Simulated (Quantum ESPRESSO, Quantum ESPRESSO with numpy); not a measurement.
# BaO2: polar coupling, polarons and model mobilities

Estimate the carrier mobilities of BaO2 from masses, dielectric constants, phonons and deformation potentials. The cell was relaxed beforehand at this level; its volume lies 18.0 % under that of the starting entry.

Program: Quantum ESPRESSO 7.5. Level of theory: DFT LDA, scalar-relativistic, plane waves, GBRV ultrasoft pseudopotentials. Results are calculated unless marked as measured.

### Step 1. The structure

The structure is orthorhombic, space group Cmmm (No. 65). The conventional cell has a = 3.909 Å, b = 6.816 Å, c = 3.460 Å, α = 90.00°, β = 90.00°, γ = 90.00°. Ba has 12 O at 2.71 to 3.18 Å nearest. O has 1 O at 1.48 Å and 6 Ba at 2.71 to 3.18 Å nearest. Farther neighbours and most contacts between anions are not listed.

Structure file:

```cif
data_structure
_symmetry_space_group_name_H-M 'P 1'
_symmetry_Int_Tables_number 1
_cell_length_a 3.9288
_cell_length_b 3.9288
_cell_length_c 3.4601
_cell_angle_alpha 90.000
_cell_angle_beta 90.000
_cell_angle_gamma 120.340
_cell_volume 46.09
loop_
_atom_site_label
_atom_site_type_symbol
_atom_site_fract_x
_atom_site_fract_y
_atom_site_fract_z
_atom_site_occupancy
Ba1 Ba 0.00000 0.00000 0.00000 1
O2 O 0.39134 0.60866 0.50000 1
O3 O 0.60866 0.39134 0.50000 1
```

### Step 2. Ground state

The self-consistent density of the unstrained cell, on which its band runs build.

Input file scf.in:

```
 &control
    calculation='scf',
    prefix='x',
    outdir='./tmp',
    pseudo_dir='./pseudo',
    tprnfor=.true.,
    tstress=.true.,
 /
 &system
    ibrav=0,
    nat=3,
    ntyp=2,
    ecutwfc=45.0,
    ecutrho=270.0,
    occupations='fixed',
    nbnd=13,
 /
 &electrons
    conv_thr=1.0d-12,
    mixing_beta=0.7,
    electron_maxstep=100,
 /
ATOMIC_SPECIES
 Ba    137.3270  Ba.upf
 O      15.9990  O.upf
CELL_PARAMETERS angstrom
     1.954274262   -3.408227219    0.000000000
     1.954274262    3.408227219    0.000000000
     0.000000000    0.000000000    3.460118279
ATOMIC_POSITIONS crystal
 Ba     0.000000000   0.000000000   0.000000000
 O      0.391342786   0.608657214   0.500000000
 O      0.608657214   0.391342786   0.500000000
K_POINTS automatic
 8 8 6 0 0 0
```

The run is started by

```
$ OMP_NUM_THREADS=1 mpirun -n 4 pw.x -nk 4 -in scf.in > scf.out
```

Output:

```text
Program PWSCF v.7.5

     This program is part of the open-source Quantum ESPRESSO suite
     for quantum simulation of materials; please cite
         "P. Giannozzi et al., J. Phys.:Condens. Matter 21 395502 (2009);
         "P. Giannozzi et al., J. Phys.:Condens. Matter 29 465901 (2017);
         "P. Giannozzi et al., J. Chem. Phys. 152 154105 (2020);
     in publications or presentations arising from this work. More details at

     Message from routine setup:
[...]
Computing stress (Cartesian axis) and pressure

     negative rho (up, down):  8.786E-02 0.000E+00
          total   stress  (Ry/bohr**3)                   (kbar)     P=        0.58
   0.00000429   0.00000000   0.00000000            0.63        0.00        0.00
   0.00000000   0.00000248   0.00000000            0.00        0.37        0.00
   0.00000000   0.00000000   0.00000513            0.00        0.00        0.75

     Writing all to output data dir ./tmp/x.save/ :
     XML data file, charge density, pseudopotentials, collected wavefunctions

   JOB DONE.
[key lines of the parts left out:]
!    total energy              =    -135.03137125 Ry
convergence has been achieved in  14 iterations
```

Wall time 11 s (4 MPI ranks of Arm Neoverse V1, shared host); peak memory 0.09 GiB; 44 s of CPU time.

A gap read on the k-mesh alone can miss the band edges.

This step gave:

```yaml
free_energy: -1837.1954 eV
energy_per_atom: -612.3985 eV
volume_per_atom: 15.36 Å³
pressure: 0.05833 GPa
gap_on_the_ground_state_mesh: 1.655 eV
```

At this level the gap is 1.66 eV on the k-mesh of the self-consistent run, which can miss the band edges.

### Step 3. Effective masses

Central differences along 13 directions give the curvature at each extremum. Two step lengths are used, which the caption names.

Input file bands.in:

```
 &control
  verbosity = 'high'
    calculation='bands',
    prefix='x',
    outdir='./tmp',
    pseudo_dir='./pseudo',
 /
 &system
  nbnd = 20
    ibrav=0,
    nat=3,
    ntyp=2,
    ecutwfc=45.0,
    ecutrho=270.0,
    occupations='fixed',
 /
 &electrons
  diago_full_acc = .true.
  diago_thr_init = 1.0d-9
    conv_thr=1.0d-12,
    mixing_beta=0.7,
    electron_maxstep=100,
 /
ATOMIC_SPECIES
 Ba    137.3270  Ba.upf
 O      15.9990  O.upf
CELL_PARAMETERS angstrom
     1.954274262   -3.408227219    0.000000000
     1.954274262    3.408227219    0.000000000
     0.000000000    0.000000000    3.460118279
ATOMIC_POSITIONS crystal
 Ba     0.000000000   0.000000000   0.000000000
 O      0.391342786   0.608657214   0.500000000
 O      0.608657214   0.391342786   0.500000000
K_POINTS crystal
 265
   0.000000000  0.000000000  0.000000000 1
   0.002488259  0.002488259  0.000000000 1
  -0.004339490  0.004339490  0.000000000 1
   0.000000000  0.000000000  0.004405559 1
  -0.001309018  0.004827948  0.000000000 1
   0.004827948 -0.001309018  0.000000000 1
   0.001759465  0.001759465  0.003115201 1
   0.001759465  0.001759465 -0.003115201 1
      [... 257 more points cut here ...]
```

The run is started by

```
$ OMP_NUM_THREADS=1 mpirun -n 4 pw.x -nk 4 -in bands.in > bands.out
```

Output:

```text
[banner, memory and clock lines left out]
Program PWSCF v.7.5

     Atomic positions and unit cell read from directory:
     ./tmp/x.save/

     Message from routine setup:
     using ibrav=0 with symmetry is DISCOURAGED, use correct ibrav instead

     G-vector sticks info

     bravais-lattice index     =            0
     lattice parameter (alat)  =       7.4243  a.u.
     unit-cell volume          =     311.0510 (a.u.)^3
     number of atoms/cell      =            3
     number of atomic types    =            2
     number of electrons       =        22.00
[...]
17.9178  18.0058  18.7081  18.7328

          k = 0.0000 0.0050 0.0000 (  1579 PWs)   bands (ev):

[...]
17.9172  18.0055  18.7077  18.7319

          k = 0.0000 0.0000 0.0050 (  1583 PWs)   bands (ev):

[...]
17.9177  18.0052  18.6885  18.7529

     [... levels at further points cut ...]
          k = 0.0108-0.0108-0.0108 (  1582 PWs)   bands (ev):

   -16.9607 -11.0989  -4.2654  -1.7704  -1.3415  -1.2840   3.0457   5.9998
     6.5024   7.7439   9.5150  11.3529  14.3371  14.5821  15.7565  16.2242
    17.9198  18.0110  18.6510  18.7773

     XML data file, pseudopotentials, collected wavefunctions
```

Run time: 21 s. Hardware: 4 MPI ranks; peak memory 0.08 GiB.

This step gave:

* gap: 1.656 eV
* least direct gap at the extrema: 1.83 eV

Principal masses from central differences at 0.008 and 0.03 1/Å; none where several bands meet, where no mass tensor could be fitted or where the gap at the point is too small for a parabola; 0.04 and 0.08 1/Å away from Γ, extrapolated to zero step, since the plane-wave count jumps with k. Band extrema:

```csv
band,point,k1,k2,k3,valleys in the zone,degeneracy,E - E_VBM (eV),direct gap there (eV),m1 (m_e),m2 (m_e),m3 (m_e),DOS mass of one valley (m_e),conductivity mass (m_e),non-parabolicity (1/eV)
conduction,Γ,0,0,0,1,1,1.656,1.83,0.357,0.583,1.02,0.596,0.545,-
conduction,T,-0.5,0.5,-0.5,1,1,2.468,2.468,0.325,0.46,0.828,0.498,0.464,-
conduction,S,0,-0.5,0,2,1,2.632,3.026,0.32,0.542,0.829,0.524,0.486,-
valence,T,-0.5,0.5,-0.5,1,1,0,2.468,0.462,1,6.39,1.44,0.904,-
valence,Γ,0,0,0,1,1,-0.1745,1.83,1.6,1.65,7.39,2.69,2.2,-
```

The refined gap is 1.656 eV, within a few meV of the value on the ground-state mesh. Spin–orbit coupling is left out, and with these heavy atoms it can move the edges and change the masses.

### Step 4. Deformation potentials

Levels of different cells share no zero. Differences between bands need none; single edges are taken against the potential at the nuclei.

This step: DFT LDA, scalar-relativistic, plane waves, GBRV ultrasoft pseudopotentials (Quantum ESPRESSO with numpy post-processing).

This step gave:

| Quantity | Value |
| --- | --- |
| modulus for uniform scaling (Voigt) | 86.8 GPa |
| conduction volume potential | 1.918 eV, from the electrostatic potential at the nuclei |
| valence volume potential | 1.694 eV, from the electrostatic potential at the nuclei |
| longitudinal constants | 207.5, 78.8, 205.4 GPa, along x, y and z of the run's Cartesian frame, ions relaxed |
| effective acoustic potentials | 2.04, 4.39 eV, electrons and holes, as the scattering model takes them: the volume part, with a shear part where a uniaxial potential or b and d were obtained; below cubic symmetry the r.m.s. over the strain directions that were run, each counted once |
| bulk modulus | 50.2 GPa |
| volume deformation potential of the gap | 0.224 eV, dE_gap/dlnV |
| pressure coefficient of the gap | -81.3 meV/GPa |

Central differences at +-0.01; hydro per unit volume strain; mean over a degenerate set; potential at the nuclei: smooth potential under a Gaussian of 0.2 Å, mean over atoms; neither reference gives absolute potentials. Deformation, by row:

```
strain        band  point  kx (Å⁻¹)  ky (Å⁻¹)  kz (Å⁻¹)  dE/d(strain), from the electrostatic potential at the nuclei (eV)  the same from the deepest semicore band (eV)  lowest branch less the mean (eV)  highest branch less the mean (eV)
 hydro  conduction      Γ         0         0         0                                                              1.918                                             -                                 -                                  -
 hydro     valence      T         0     0.922    -0.908                                                              1.694                                             -                                 -                                  -
    xx  conduction      Γ         0         0         0                                                              1.863                                             -                                 -                                  -
    xx     valence      T         0     0.922    -0.908                                                              3.757                                             -                                 -                                  -
    yy  conduction      Γ         0         0         0                                                              2.806                                             -                                 -                                  -
    yy     valence      T         0     0.922    -0.908                                                             -3.971                                             -                                 -                                  -
    zz  conduction      Γ         0         0         0                                                              1.065                                             -                                 -                                  -
    zz     valence      T         0     0.922    -0.908                                                              5.296                                             -                                 -                                  -
```

One per cent more volume, by uniform scaling, moves the gap of 1.66 eV by +2 meV.

### Step 5. Zone-centre phonons and dielectric response

Polar scattering is set by the two dielectric constants and the longitudinal optical modes, which linear response at the zone centre gives.

This step: DFT LDA, scalar-relativistic, plane waves, GBRV ultrasoft pseudopotentials (Quantum ESPRESSO 7.5).

Input file ph.in:

```
phonons
 &inputph
    prefix='x',
    outdir='./tmp',
    fildyn='g.dyn',
    tr2_ph=1.0d-16,
    epsil=.true.,
 /
0.000000000 0.000000000 0.000000000
```

scf.in is that of step 2.

The run is started by

```
$ OMP_NUM_THREADS=1 mpirun -n 4 ph.x -nk 4 -in ph.in > ph.out
```

Output:

```text
[banner, memory and clock lines left out]
Program PHONON v.7.5

     ./tmp/x.save/

     IMPORTANT: XC functional enforced from input :
     Exchange-correlation= PZ
                           (   1   1   0   0   0   0   0)
     Any further DFT definition will be discarded
     Please, verify this is what you really want

     G-vector sticks info

     Check: negative core charge=   -0.000002

     negative rho (up, down):  8.786E-02 0.000E+00
     Reading collected, re-writing distributed wavefunctions in ./tmp/

     Number and degeneracy of irreps per q-point
[...]
Mode symmetry, D_2h (mmm)  point group:

     freq (   1-   1) =         -7.3  [cm-1]   --> B_1u            I
     freq (   2-   2) =         -7.2  [cm-1]   --> B_3u            I
     freq (   3-   3) =         -6.6  [cm-1]   --> B_2u            I
     freq (   4-   4) =         60.1  [cm-1]   --> B_3u            I
     freq (   5-   5) =        181.9  [cm-1]   --> B_1u            I
     freq (   6-   6) =        182.8  [cm-1]   --> B_1g            R
     freq (   7-   7) =        214.2  [cm-1]   --> B_2u            I
     freq (   8-   8) =        265.9  [cm-1]   --> B_2g            R
     freq (   9-   9) =        876.2  [cm-1]   --> A_g             R
```

Wall time 3.6 min (4 MPI ranks); peak memory 0.14 GiB.

ε∞:

```
4.33 0.00 0.00
0.00 4.11 0.00
0.00 0.00 4.13
```

Born charge (rows field, columns displacement), before the sum rule (e), principal values of the symmetric part by kind of site:

| atom | atoms with these values | low | middle | high | mean |
| --- | --- | --- | --- | --- | --- |
| Ba1 | 1 | 2.35 | 3.13 | 3.34 | 2.94 |
| O2 | 2 | -1.67 | -1.57 | -1.18 | -1.47 |

In full for O2:

```
-1.67  0.00  0.00
 0.00 -1.18  0.00
 0.00  0.00 -1.57
```

Normalised displacements of the dynamical-matrix file; no sum rule. The modes at Γ (shares of kinetic energy by element, %) (negative means imaginary):

| mode | frequency (cm⁻¹) | symmetry | Ba % | O % |
| --- | --- | --- | --- | --- |
| 1 | -7.3 | B_1u I | 81 | 19 |
| 2 | -7.2 | B_3u I | 80 | 20 |
| 3 | -6.6 | B_2u I | 81 | 19 |
| 4 | 60.1 | B_3u I | 20 | 80 |
| 5 | 181.9 | B_1u I | 19 | 81 |
| 6 | 182.8 | B_1g R | 0 | 100 |
| 7 | 214.2 | B_2u I | 19 | 81 |
| 8 | 265.9 | B_2g R | 0 | 100 |
| 9 | 876.2 | A_g R | 0 | 100 |

Displacements in mode 4 (60.1 cm⁻¹), the largest set to 1:
```
Ba1  0.00  0.24  0.00
O2   0.00 -1.00  0.00
O3   0.00 -1.00  0.00
```

Displacements in mode 6 (182.8 cm⁻¹), the largest set to 1:
```
Ba1  0.00  0.00  0.00
O2   1.00  0.00  0.00
O3  -1.00  0.00  0.00
```

The principal values of the ε∞ are 4.11, 4.13 and 4.33. Mean Born charge (rows field, columns displacement), before the sum rule: Ba1 2.94, O2 -1.47 e.

### Step 6. dynmat.x

The dynamical matrix is diagonalised with the sum rule, and the modes' dipoles give the ionic part of the static constant.

Input file dynmat.in:

```
 &input
    fildyn='g.dyn',
    asr='simple',
    fileig='dynmat.eig',
    lperm=.true.,
 /
```

The run is started by

```
$ dynmat.x -in dynmat.in > dynmat.out
```

Output:

```text
[banner, memory and clock lines left out]
Program DYNMAT v.7.5

     Reading Dynamical Matrix from file g.dyn
     ...Force constants read
     ...epsilon and Z* read
     A direction for q was not specified:TO-LO splitting will be absent

     Polarizability (A^3 units)
     multiply by 0.484824 for Clausius-Mossotti correction
        12.221633    0.000000    0.000000
        -0.000000   11.389848    0.000000
         0.000000    0.000000   11.466880

     IR activities are in (D/A)^2/amu units

# mode   [cm-1]    [THz]      IR
    1     -0.00   -0.0000    0.0000
[...]
... with zone-center polar mode contributions
[...]
0.000000   65.017102   -0.000000
         0.000000   -0.000000   16.263558

00    -0.000000   0.000000   )
 (  0.000000   0.000000     0.000000   0.000000    -0.707107   0.000000   )
 (  0.000000   0.000000     0.000000   0.000000     0.707107   0.000000   )
     freq (    9) =      26.270525 [THz] =     876.290391 [cm-1]
 ( -0.000000   0.000000     0.000000   0.000000     0.000000   0.000000   )
 (  0.000000   0.000000     0.707107   0.000000     0.000000   0.000000   )
 (  0.000000   0.000000    -0.707107   0.000000     0.000000   0.000000   )
 **************************************************************************
```

Wall time 0.45 s (1 thread); peak memory 0.14 GiB.

Unit eigenvectors of the mass-weighted matrix after the sum rule; no LO-TO term. The modes at Γ (shares of kinetic energy by element, %):

```
mode  frequency (cm⁻¹)  symmetry  Ba %  O %
   1               0.0    B_1u I    81   19
   2               0.0    B_3u I    81   19
   3               0.0    B_2u I    81   19
   4              61.2    B_3u I    19   81
   5             182.3    B_1u I    19   81
   6             183.2    B_1g R     0  100
   7             214.5    B_2u I    19   81
   8             266.2    B_2g R     0  100
   9             876.3     A_g R     0  100
```

Each mode apart, no LO-TO term. Lines of the infrared spectrum (strongest = 100):

```
position (cm⁻¹)   label  IR intensity, relative
             61  B_3u I                      50
            182  B_1u I                      88
            183  B_1g R                     0.0
            214  B_2u I                     100
            266  B_2g R                     0.0
            876   A_g R                     0.0
```

ε₀ (ions relaxed, fixed cell):

```
14.32  0.00  0.00
 0.00 65.02  0.00
 0.00  0.00 16.26
```

The highest mode in this list at Γ, 876.3 cm⁻¹, is mostly motion of O (100 % of the kinetic energy). The strongest infrared line lies at 214 cm⁻¹ (B_2u I), followed by 182 (B_1u I) and 61 (B_3u I).

### Step 7. Zone-centre modes with the field of longitudinal waves

Input file dynmat.in:

```
 &input
    fildyn='g.dyn',
    asr='simple',
    fileig='dynmat.eig',
    q(1)=1.0,
    q(2)=0.0,
    q(3)=0.0,
 /
```

The run is started by

```
$ dynmat.x -in dynmat.in > dynmat.out
```

Output:

```text
[banner, memory and clock lines left out]
Program DYNMAT v.7.5

     Reading Dynamical Matrix from file g.dyn
     ...Force constants read
     ...epsilon and Z* read

     Polarizability (A^3 units)
     multiply by 0.484824 for Clausius-Mossotti correction
        12.221633    0.000000    0.000000
        -0.000000   11.389848    0.000000
         0.000000    0.000000   11.466880

     IR activities are in (D/A)^2/amu units

# mode   [cm-1]    [THz]      IR
    1     -0.00   -0.0000    0.0000
    2      0.00    0.0000    0.0000
    3      0.00    0.0000    0.0000
[...]
freq (    7) =       7.979404 [THz] =     266.164269 [cm-1]
 (  0.000000   0.000000     0.000000   0.000000    -0.000000   0.000000   )
 ( -0.000000   0.000000    -0.000000   0.000000    -0.707107   0.000000   )
 (  0.000000   0.000000    -0.000000   0.000000     0.707107   0.000000   )
     freq (    8) =      11.689839 [THz] =     389.931070 [cm-1]
[...]
freq (    9) =      26.270525 [THz] =     876.290391 [cm-1]
[...]
(  0.000000   0.000000    -0.707107   0.000000     0.000000   0.000000   )
 (  0.000000   0.000000     0.707107   0.000000     0.000000   0.000000   )
 **************************************************************************
```

Run time: 0.45 s. Hardware: 1 thread; peak memory 0.14 GiB.

### Step 8. Zone-centre modes with the field of longitudinal waves

Input file dynmat.in:

```
 &input
    fildyn='g.dyn',
    asr='simple',
    fileig='dynmat.eig',
    q(1)=0.0,
    q(2)=0.0,
    q(3)=1.0,
 /
```

The run is started by

```
$ dynmat.x -in dynmat.in > dynmat.out
```

Output:

```text
[banner, memory and clock lines left out]
Program DYNMAT v.7.5

     Reading Dynamical Matrix from file g.dyn
     ...Force constants read
     ...epsilon and Z* read

     Polarizability (A^3 units)
     multiply by 0.484824 for Clausius-Mossotti correction
        12.221633    0.000000    0.000000
        -0.000000   11.389848    0.000000
         0.000000    0.000000   11.466880

     IR activities are in (D/A)^2/amu units

# mode   [cm-1]    [THz]      IR
    1     -0.00   -0.0000    0.0000
    2      0.00    0.0000    0.0000
    3      0.00    0.0000    0.0000
[...]
freq (    7) =       7.979404 [THz] =     266.164269 [cm-1]
 ( -0.000000   0.000000     0.000000   0.000000    -0.000000   0.000000   )
 (  0.000000   0.000000    -0.000000   0.000000    -0.707107   0.000000   )
 (  0.000000   0.000000    -0.000000   0.000000     0.707107   0.000000   )
     freq (    8) =      10.849314 [THz] =     361.894164 [cm-1]
[...]
freq (    9) =      26.270525 [THz] =     876.290391 [cm-1]
[...]
( -0.000000   0.000000    -0.707107   0.000000     0.000000   0.000000   )
 ( -0.000000   0.000000     0.707107   0.000000     0.000000   0.000000   )
 **************************************************************************
```

Run time: 0.45 s. Hardware: 1 thread; peak memory 0.14 GiB.

[end of part 1 of 2]

[Launcher and loader lines and one remark on files are left out of these logs.]

[Logs are printed without paths, hosts, clocks, repeated set-up lines and the standing remarks that a program may print on its own settings, such as how far it seeks lower states.]

[Hosts, paths, dates, database ids (printed as entryN), source tags and the programs' standing remarks are cut or masked in the printed files.]
